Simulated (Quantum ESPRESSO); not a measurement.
# Grüneisen parameters and expansion of ZrO2 (Fm-3m), part 5 of 9

Wanted: mode Grüneisen parameters of ZrO2 and a free-energy fit over volumes.

Quantum ESPRESSO 7.5; DFT PBE+D3(BJ), scalar-relativistic, plane waves, GBRV ultrasoft pseudopotentials.

So far. Step 3 (Relaxation): After the last step pw.x solved the final cell once more on a basis chosen for it, which moves the energy without moving the atoms. Step 4 (Self-consistent run): On a basis chosen for the relaxed cell the pressure is -0.011 GPa, small enough for phonons.

The database entry behind the starting cell differs from later determinations by our own check (about 0.5 % short), so it need not match the best structure at ambient conditions.

### Step 6. Zone-centre response (continued)

Born charge (rows field, columns displacement), before the sum rule (e), principal values of the symmetric part by kind of site:

| atom | atoms with these values | low | middle | high | mean |
| --- | --- | --- | --- | --- | --- |
| Zr1 | 1 | 5.76 | 5.76 | 5.76 | 5.76 |
| O2 | 2 | -2.88 | -2.88 | -2.88 | -2.88 |

In full for Zr1:

```
5.76 0.00 0.00
0.00 5.76 0.00
0.00 0.00 5.76
```

The Born charges sum to zero within 0.0037 e; the rest is removed before use. Acoustic frequencies in this log differ from zero by the error of the sum rule, which ph.x does not impose.

### Step 7. A displaced supercell

One atom (for the harmonic constants) or a pair of atoms (for the cubic ones) is moved by a few hundredths of an ångström; the forces on all atoms give a column of force constants. The threshold is tight because the forces are small.

System of this step: ZrO2. Symmetry: Imm2, No. 44, orthorhombic system. The conventional cell has a = 7.196 Å, b = 10.176 Å, c = 7.196 Å, α = 90.00°, β = 90.00°, γ = 90.00°. Nearest to Zr lie 8 O at 2.19 to 2.22 Å. Nearest to Zr lie 8 O at 2.20 Å. Zr has 8 O at 2.20 Å nearest. O has 4 Zr at 2.19 to 2.20 Å nearest. Farther neighbours and most contacts between anions are not listed.

The input, disp-00001.in:

```
&CONTROL
  calculation = 'scf'
  prefix      = 'x'
  outdir      = './tmp'
  pseudo_dir  = './pseudo'
  tprnfor     = .true.
  disk_io     = 'none'
/
&SYSTEM
  ibrav           = 0
  nat             = 24
  ntyp            = 2
  ecutwfc         = 45.0
  ecutrho         = 270.0
  occupations     = 'fixed'
  nbnd            = 98
  vdw_corr        = 'grimme-d3'
  dftd3_version   = 4
  dftd3_threebody = .false.
/
&ELECTRONS
  conv_thr         = 1.0d-11
  mixing_beta      = 0.7
  electron_maxstep = 100
/
ATOMIC_SPECIES
 Zr     91.2240  Zr.upf
 O      15.9990  O.upf
CELL_PARAMETERS angstrom
     0.000000000    5.088086822    5.088086822
     5.088086822    0.000000000    5.088086822
     5.088086822    5.088086822    0.000000000
ATOMIC_POSITIONS crystal
 Zr     0.002779460   0.000000000   0.000000000
 Zr     0.500000000   0.000000000   0.000000000
 Zr     0.000000000   0.500000000   0.000000000
 Zr     0.500000000   0.500000000   0.000000000
 Zr     0.000000000   0.000000000   0.500000000
 Zr     0.500000000   0.000000000   0.500000000
 Zr     0.000000000   0.500000000   0.500000000
 Zr     0.500000000   0.500000000   0.500000000
 O      0.125000000   0.125000000   0.125000000
 O      0.625000000   0.125000000   0.125000000
 O      0.125000000   0.625000000   0.125000000
 O      0.625000000   0.625000000   0.125000000
 O      0.125000000   0.125000000   0.625000000
 O      0.625000000   0.125000000   0.625000000
 O      0.125000000   0.625000000   0.625000000
 O      0.625000000   0.625000000   0.625000000
 O      0.375000000   0.375000000   0.375000000
 O      0.875000000   0.375000000   0.375000000
 O      0.375000000   0.875000000   0.375000000
 O      0.875000000   0.875000000   0.375000000
 O      0.375000000   0.375000000   0.875000000
 O      0.875000000   0.375000000   0.875000000
 O      0.375000000   0.875000000   0.875000000
 O      0.875000000   0.875000000   0.875000000
K_POINTS automatic
 3 3 3 0 0 0
```

The run is started by

```console
> OMP_NUM_THREADS=1 mpirun -n 4 pw.x -nk 4 -in disp-00001.in > disp-00001.out
```

Log:

```text
[banner, memory and clock lines left out]
Program PWSCF v.7.5

     Message from routine setup:
     using ibrav=0 with symmetry is DISCOURAGED, use correct ibrav instead

     G-vector sticks info

     bravais-lattice index     =            0
     lattice parameter (alat)  =      13.5978  a.u.
     unit-cell volume          =    1777.8296 (a.u.)^3
     number of atoms/cell      =           24
     number of atomic types    =            2
     number of electrons       =       192.00
     number of Kohn-Sham states=           98
     kinetic-energy cutoff     =      45.0000  Ry
     charge density cutoff     =     270.0000  Ry
     scf convergence threshold =      1.0E-11
     mixing beta               =       0.7000
     number of iterations used =            8  plain     mixing
     Exchange-correlation= SLA  PW   PBE  PBE
                           (   1   4   3   4   0   0   0)

     celldm(1)=  13.597792  celldm(2)=   0.000000  celldm(3)=   0.000000
     celldm(4)=   0.000000  celldm(5)=   0.000000  celldm(6)=   0.000000

     crystal axes: (cart. coord. in units of alat)
               a(1) = (   0.000000   0.707107   0.707107 )
               a(2) = (   0.707107   0.000000   0.707107 )
               a(3) = (   0.707107   0.707107   0.000000 )

     reciprocal axes: (cart. coord. in units 2 pi/alat)
               b(1) = ( -0.707107  0.707107  0.707107 )
               b(2) = (  0.707107 -0.707107  0.707107 )
               b(3) = (  0.707107  0.707107 -0.707107 )

     PseudoPot. # 1 for Zr read from file:
     ./pseudo/Zr.upf
     Pseudo is Ultrasoft + core correction, Zval = 12.0
     Using radial grid of  887 points,  6 beta functions with:
                l(1) =   0
                l(2) =   0
                l(3) =   1
                l(4) =   1
                l(5) =   2
                l(6) =   2
     Q(r) pseudized with  6 coefficients,  rinner =    1.200   1.200   1.200
                                                       1.200   1.200

     PseudoPot. # 2 for O  read from file:
     ./pseudo/O.upf
     Pseudo is Ultrasoft + core correction, Zval =  6.0
     Using radial grid of  737 points,  5 beta functions with:
                l(1) =   0
                l(2) =   0
                l(3) =   1
                l(4) =   1
                l(5) =   2
     Q(r) pseudized with  8 coefficients,  rinner =    0.900   0.900   0.900
                                                       0.900   0.900

     atomic species   valence    mass     pseudopotential
     Zr               12.00    91.22400     Zr( 1.00)
     O                 6.00    15.99900     O ( 1.00)

      4 Sym. Ops. (no inversion) found

   Cartesian axes

     site n.     atom                  positions (alat units)
         1        Zr     tau(   1) = (   0.0000000   0.0019654   0.0019654  )
         2        Zr     tau(   2) = (   0.0000000   0.3535534   0.3535534  )
         3        Zr     tau(   3) = (   0.3535534   0.0000000   0.3535534  )
         4        Zr     tau(   4) = (   0.3535534   0.3535534   0.7071068  )
         5        Zr     tau(   5) = (   0.3535534   0.3535534   0.0000000  )
         6        Zr     tau(   6) = (   0.3535534   0.7071068   0.3535534  )
         7        Zr     tau(   7) = (   0.7071068   0.3535534   0.3535534  )
         8        Zr     tau(   8) = (   0.7071068   0.7071068   0.7071068  )
         9        O      tau(   9) = (   0.1767767   0.1767767   0.1767767  )
        10        O      tau(  10) = (   0.1767767   0.5303301   0.5303301  )
        11        O      tau(  11) = (   0.5303301   0.1767767   0.5303301  )
        12        O      tau(  12) = (   0.5303301   0.5303301   0.8838835  )
        13        O      tau(  13) = (   0.5303301   0.5303301   0.1767767  )
        14        O      tau(  14) = (   0.5303301   0.8838835   0.5303301  )
        15        O      tau(  15) = (   0.8838835   0.5303301   0.5303301  )
        16        O      tau(  16) = (   0.8838835   0.8838835   0.8838835  )
        17        O      tau(  17) = (   0.5303301   0.5303301   0.5303301  )
        18        O      tau(  18) = (   0.5303301   0.8838835   0.8838835  )
        19        O      tau(  19) = (   0.8838835   0.5303301   0.8838835  )
        20        O      tau(  20) = (   0.8838835   0.8838835   1.2374369  )
        21        O      tau(  21) = (   0.8838835   0.8838835   0.5303301  )
        22        O      tau(  22) = (   0.8838835   1.2374369   0.8838835  )
        23        O      tau(  23) = (   1.2374369   0.8838835   0.8838835  )
        24        O      tau(  24) = (   1.2374369   1.2374369   1.2374369  )

     DFT-D3 Dispersion Correction (no 3-body):
       Reference C6 values for interpolation:

         atom   Coordination number   C6
         O          0.000            31.01
         O          0.993            25.63
         O          1.989            20.74
         Zr         0.000          3645.44
         Zr         1.935          1137.36
         Zr         3.911           917.38

       Values used:

         atom   Coordination number  R0_AB[au]  C6      C8
         Zr        15.424            3.836    917.38 152111.45
         Zr        15.425            3.836    917.38 152111.45
         Zr        15.425            3.836    917.38 152111.45
         Zr        15.425            3.836    917.38 152111.45
         Zr        15.425            3.836    917.38 152111.45
         Zr        15.425            3.836    917.38 152111.45
         Zr        15.425            3.836    917.38 152111.45
         Zr        15.426            3.836    917.38 152111.45
         O          3.969            2.345     20.74    418.58
         O          3.961            2.345     20.74    418.58
         O          3.965            2.345     20.74    418.58
         O          3.966            2.345     20.74    418.58
         O          3.965            2.345     20.74    418.58
         O          3.966            2.345     20.74    418.58
         O          3.966            2.345     20.74    418.58
         O          3.965            2.345     20.74    418.58
         O          3.966            2.345     20.74    418.58
         O          3.965            2.345     20.74    418.58
         O          3.966            2.345     20.74    418.58
         O          3.965            2.345     20.74    418.58
         O          3.966            2.345     20.74    418.58
         O          3.965            2.345     20.74    418.58
         O          3.969            2.345     20.74    418.58
         O          3.961            2.345     20.74    418.58

         Molecular C6 ( Ry / a.u.^6 ) =     95965.44

[...]
estimated scf accuracy    <       0.00010316 Ry

     iteration #  9     ecut=    45.00 Ry     beta= 0.70
     Davidson diagonalization with overlap
     ethr =  5.37E-08,  avg # of iterations =  2.4

     negative rho (up, down):  5.263E-01 0.000E+00

     total energy              =   -1314.08571786 Ry
     estimated scf accuracy    <       0.00001669 Ry

     iteration # 10     ecut=    45.00 Ry     beta= 0.70
     Davidson diagonalization with overlap
     ethr =  8.70E-09,  avg # of iterations =  2.6

     negative rho (up, down):  5.264E-01 0.000E+00

     total energy              =   -1314.08571763 Ry
     estimated scf accuracy    <       0.00000514 Ry

     iteration # 11     ecut=    45.00 Ry     beta= 0.70
     Davidson diagonalization with overlap
     ethr =  2.68E-09,  avg # of iterations =  4.0

     negative rho (up, down):  5.264E-01 0.000E+00

     total energy              =   -1314.08571872 Ry
     estimated scf accuracy    <       0.00000009 Ry

     iteration # 12     ecut=    45.00 Ry     beta= 0.70
     Davidson diagonalization with overlap
     ethr =  4.43E-11,  avg # of iterations = 10.5

     negative rho (up, down):  5.264E-01 0.000E+00

     total energy              =   -1314.08571879 Ry
     estimated scf accuracy    <       0.00000007 Ry

     iteration # 13     ecut=    45.00 Ry     beta= 0.70
     Davidson diagonalization with overlap
     ethr =  3.70E-11,  avg # of iterations =  2.1

     negative rho (up, down):  5.264E-01 0.000E+00

     total energy              =   -1314.08571880 Ry
     estimated scf accuracy    <          8.4E-09 Ry

     iteration # 14     ecut=    45.00 Ry     beta= 0.70
     Davidson diagonalization with overlap
     ethr =  4.39E-12,  avg # of iterations =  4.0

     negative rho (up, down):  5.264E-01 0.000E+00

     total energy              =   -1314.08571880 Ry
     estimated scf accuracy    <          3.2E-10 Ry

     iteration # 15     ecut=    45.00 Ry     beta= 0.70
     Davidson diagonalization with overlap
     ethr =  1.68E-13,  avg # of iterations =  5.9

     negative rho (up, down):  5.264E-01 0.000E+00

     total energy              =   -1314.08571880 Ry
     estimated scf accuracy    <          4.0E-10 Ry

     iteration # 16     ecut=    45.00 Ry     beta= 0.70
     Davidson diagonalization with overlap
     ethr =  1.68E-13,  avg # of iterations =  2.0

     negative rho (up, down):  5.264E-01 0.000E+00

     total energy              =   -1314.08571880 Ry
     estimated scf accuracy    <          7.9E-11 Ry

     iteration # 17     ecut=    45.00 Ry     beta= 0.70
     Davidson diagonalization with overlap
     ethr =  1.00E-13,  avg # of iterations =  2.9

     negative rho (up, down):  5.264E-01 0.000E+00

     End of self-consistent calculation

          k = 0.0000 0.0000 0.0000 (  9185 PWs)   bands (ev):

   -35.8216 -35.7743 -35.7743 -35.7743 -35.7739 -35.7587 -35.7587 -35.7584
   -14.3807 -14.3805 -14.3803 -14.3265 -14.3264 -14.3262 -14.3262 -13.8164
   -13.8163 -13.8163 -13.8163 -13.8163 -13.8161 -13.7112 -13.7112 -13.7111
   -13.7111 -13.7111 -13.7111 -13.7111 -13.7109 -13.6405 -13.6404 -13.6404
    -5.9036  -4.9371  -4.9367  -4.9358  -4.9357  -4.5483  -4.5471  -4.5464
    -3.7732  -3.7727  -3.7725  -3.6872  -3.6871  -3.6865  -3.6861  -3.3270
     6.3389   6.3390   6.3392   7.0297   7.0298   7.0300   8.0464   8.0464
     8.0464   8.0470   8.0470   8.0475   8.0476   8.0476   9.1173   9.1174
     9.1174   9.1176   9.1176   9.1179   9.7316   9.7361   9.7381   9.7381
     9.7921   9.7924   9.7947   9.7977  10.6214  10.6226  10.6232  10.6234
    10.6239  10.6240  10.6243  10.6244  10.7570  10.7572  10.7573  10.7578
    10.7585  10.7586  11.7344  11.7349  11.7352  12.2674  12.2674  12.2681
    15.6361  15.6364

          k = 0.2357 0.2357-0.2357 (  9066 PWs)   bands (ev):

   -35.8098 -35.7861 -35.7705 -35.7704 -35.7701 -35.7627 -35.7626 -35.7622
   -14.2867 -14.2864 -14.2861 -14.2624 -14.2619 -14.2616 -14.1698 -13.8866
   -13.8847 -13.8827 -13.8318 -13.8300 -13.8291 -13.8273 -13.7903 -13.7902
   -13.7902 -13.7377 -13.7376 -13.7376 -13.6936 -13.6936 -13.6583 -13.6582
[...]
16.0788  16.0789

          k = 0.4714 0.0000-0.0000 (  9068 PWs)   bands (ev):

[...]
15.9338  16.2941

          k =-0.0000-0.4714 0.4714 (  9048 PWs)   bands (ev):

[...]
16.1004  16.2366

          k = 0.2357 0.2357 0.2357 (  9066 PWs)   bands (ev):

[...]
16.0789  16.0789

          k = 0.0000 0.4714-0.0000 (  9068 PWs)   bands (ev):

[...]
15.9331  16.1407

          k =-0.4714 0.0000-0.4714 (  9048 PWs)   bands (ev):

[...]
16.1003  16.2377

          k = 0.0000 0.4714 0.4714 (  9048 PWs)   bands (ev):

[...]
-5.0635  -4.8271  -4.8263  -4.3722  -4.3474  -4.3449  -4.3415  -4.3196
    -4.1992  -4.1917  -4.0371  -4.0327  -4.0274  -3.9877  -3.9807  -3.8613
     7.2775   7.4518   7.5792   7.5880   7.6025   7.6097   7.7758   7.7762
     7.7839   7.8197   7.8205   7.9538   7.9552   8.2198   8.2200   8.5772
     8.6891   8.6924   8.8039   8.8665   8.8687   9.2816   9.2869   9.2881
     9.4197   9.4230   9.6070  10.0580  10.0580  10.0763  10.3491  10.4764
    10.4772  10.7462  10.7470  11.1385  11.1391  11.1827  11.3215  11.3247
    11.4023  11.4041  11.4756  11.4811  11.5138  11.5152  11.6275  11.8031
    16.1006  16.2377

     highest occupied, lowest unoccupied level (ev):    12.2681   15.6361

!    total energy              =   -1314.08571880 Ry
     estimated scf accuracy    <          1.8E-12 Ry

     The total energy is the sum of the following terms:
     one-electron contribution =    -188.72292692 Ry
     hartree contribution      =     217.36007728 Ry
     xc contribution           =    -260.83474670 Ry
     ewald contribution        =   -1081.41657967 Ry
     DFT-D3 Dispersion         =      -0.47154279 Ry

     convergence has been achieved in  17 iterations

     negative rho (up, down):  5.264E-01 0.000E+00

     Forces acting on atoms (cartesian axes, Ry/au):

     atom    1 type  1   force =     0.00000000   -0.00756678   -0.00756678
     atom    2 type  1   force =    -0.00000000    0.00488570    0.00488570
     atom    3 type  1   force =     0.00239448   -0.00246263    0.00249051
     atom    4 type  1   force =    -0.00239448    0.00249051   -0.00246263
     atom    5 type  1   force =     0.00239448    0.00249051   -0.00246263
     atom    6 type  1   force =    -0.00239448   -0.00246263    0.00249051
     atom    7 type  1   force =     0.00000000    0.00009611    0.00009611
     atom    8 type  1   force =     0.00000000   -0.00018665   -0.00018665
     atom    9 type  2   force =    -0.00039382    0.00042308    0.00042308
     atom   10 type  2   force =     0.00054201    0.00024938    0.00024938
     atom   11 type  2   force =     0.00000422    0.00079486    0.00081547
     atom   12 type  2   force =     0.00000722   -0.00051528   -0.00050967
     atom   13 type  2   force =     0.00000422    0.00081547    0.00079486
     atom   14 type  2   force =     0.00000722   -0.00050967   -0.00051528
     atom   15 type  2   force =    -0.00055869    0.00005484    0.00005484
     atom   16 type  2   force =     0.00056629    0.00004525    0.00004525
     atom   17 type  2   force =     0.00055869    0.00005484    0.00005484
     atom   18 type  2   force =    -0.00056629    0.00004525    0.00004525
     atom   19 type  2   force =    -0.00000722   -0.00051528   -0.00050967
     atom   20 type  2   force =    -0.00000422    0.00079486    0.00081547
     atom   21 type  2   force =    -0.00000722   -0.00050967   -0.00051528
     atom   22 type  2   force =    -0.00000422    0.00081547    0.00079486
     atom   23 type  2   force =     0.00039382    0.00042308    0.00042308
     atom   24 type  2   force =    -0.00054201    0.00024938    0.00024938

     Total force =     0.015645     Total SCF correction =     0.000002
     Message from routine punch:
     Nothing written, as per user request (disk_io='none')
```

Run time: 1.7 min. Hardware: 4 MPI ranks of Arm Neoverse V2, shared host; 6.7 min of CPU time.

This step gave:

- gap on the k-mesh: 3.368 eV

Force by atom:

| atom | x (eV/Å) | y (eV/Å) | z (eV/Å) | size |
| --- | --- | --- | --- | --- |
| Zr1 | 0.000 | -0.195 | -0.195 | 0.275 |
| Zr2 | 0.000 | 0.126 | 0.126 | 0.178 |
| Zr3 | 0.062 | -0.063 | 0.064 | 0.109 |
| Zr4 | -0.062 | 0.064 | -0.063 | 0.109 |
| Zr5 | 0.062 | 0.064 | -0.063 | 0.109 |
| Zr6 | -0.062 | -0.063 | 0.064 | 0.109 |
| Zr7 | 0.000 | 0.002 | 0.002 | 0.003 |
| Zr8 | 0.000 | -0.005 | -0.005 | 0.007 |
| O9 | -0.010 | 0.011 | 0.011 | 0.018 |
| O10 | 0.014 | 0.006 | 0.006 | 0.017 |
| O11 | 0.000 | 0.020 | 0.021 | 0.029 |
| O12 | 0.000 | -0.013 | -0.013 | 0.019 |
| O13 | 0.000 | 0.021 | 0.020 | 0.029 |
| O14 | 0.000 | -0.013 | -0.013 | 0.019 |
| O15 | -0.014 | 0.001 | 0.001 | 0.014 |
| O16 | 0.015 | 0.001 | 0.001 | 0.015 |
| O17 | 0.014 | 0.001 | 0.001 | 0.014 |
| O18 | -0.015 | 0.001 | 0.001 | 0.015 |
| O19 | 0.000 | -0.013 | -0.013 | 0.019 |
| O20 | 0.000 | 0.020 | 0.021 | 0.029 |
| O21 | 0.000 | -0.013 | -0.013 | 0.019 |
| O22 | 0.000 | 0.021 | 0.020 | 0.029 |
| O23 | 0.010 | 0.011 | 0.011 | 0.018 |
| O24 | -0.014 | 0.006 | 0.006 | 0.017 |

At this level the gap is 3.37 eV on the k-mesh of the self-consistent run, which can miss the band edges.

### Step 8. Forces on a displaced cell

One atom (for the harmonic constants) or a pair of atoms (for the cubic ones) is moved by a few hundredths of an ångström; the forces on all atoms give a column of force constants. The threshold is tight because the forces are small.

disp-00002.in, as its differences from disp-00001.in of step 7:

```diff
@@ -33,3 +33,3 @@
 ATOMIC_POSITIONS crystal
- Zr     0.002779460   0.000000000   0.000000000
+ Zr     0.000000000   0.000000000   0.000000000
  Zr     0.500000000   0.000000000   0.000000000
@@ -41,3 +41,3 @@
  Zr     0.500000000   0.500000000   0.500000000
- O      0.125000000   0.125000000   0.125000000
+ O      0.127779460   0.125000000   0.125000000
  O      0.625000000   0.125000000   0.125000000
```

The run is started by

```console
> OMP_NUM_THREADS=1 mpirun -n 4 pw.x -nk 4 -in disp-00002.in > disp-00002.out
```

Log:

```text
[banner, memory and clock lines left out]
Program PWSCF v.7.5

     Message from routine setup:
     using ibrav=0 with symmetry is DISCOURAGED, use correct ibrav instead

     G-vector sticks info

     bravais-lattice index     =            0
     lattice parameter (alat)  =      13.5978  a.u.
     unit-cell volume          =    1777.8296 (a.u.)^3
     number of atoms/cell      =           24
     number of atomic types    =            2
     number of electrons       =       192.00
[...]
atom    1 type  1   force =    -0.00056525    0.00025634    0.00025634
     atom    2 type  1   force =     0.00037166    0.00041409    0.00041409
     atom    3 type  1   force =     0.00001082    0.00078948    0.00082046
[...]
atom   23 type  2   force =     0.00001405   -0.00049601   -0.00049601
     atom   24 type  2   force =    -0.00002454    0.00151063    0.00151063

     Total force =     0.011392     Total SCF correction =     0.000004
     Message from routine punch:
     Nothing written, as per user request (disk_io='none')
[key lines of the parts left out:]
!    total energy              =   -1314.08573939 Ry
convergence has been achieved in  17 iterations
```

Run time: 2.4 min. Hardware: 4 MPI ranks; 9.6 min of CPU time.

(Part 5 of 9 ends here.)

[Logs are printed without paths, hosts, clocks, repeated set-up lines and the standing remarks that a program may print on its own settings, such as how far it seeks lower states.]

[Hosts, paths, dates, database ids (printed as entryN), source tags and the programs' standing remarks are cut or masked in the printed files.]

[A step with changed settings may run another functional than the one named; its input shows which.]

[Of the runs on displaced cells, only some may be shown.]
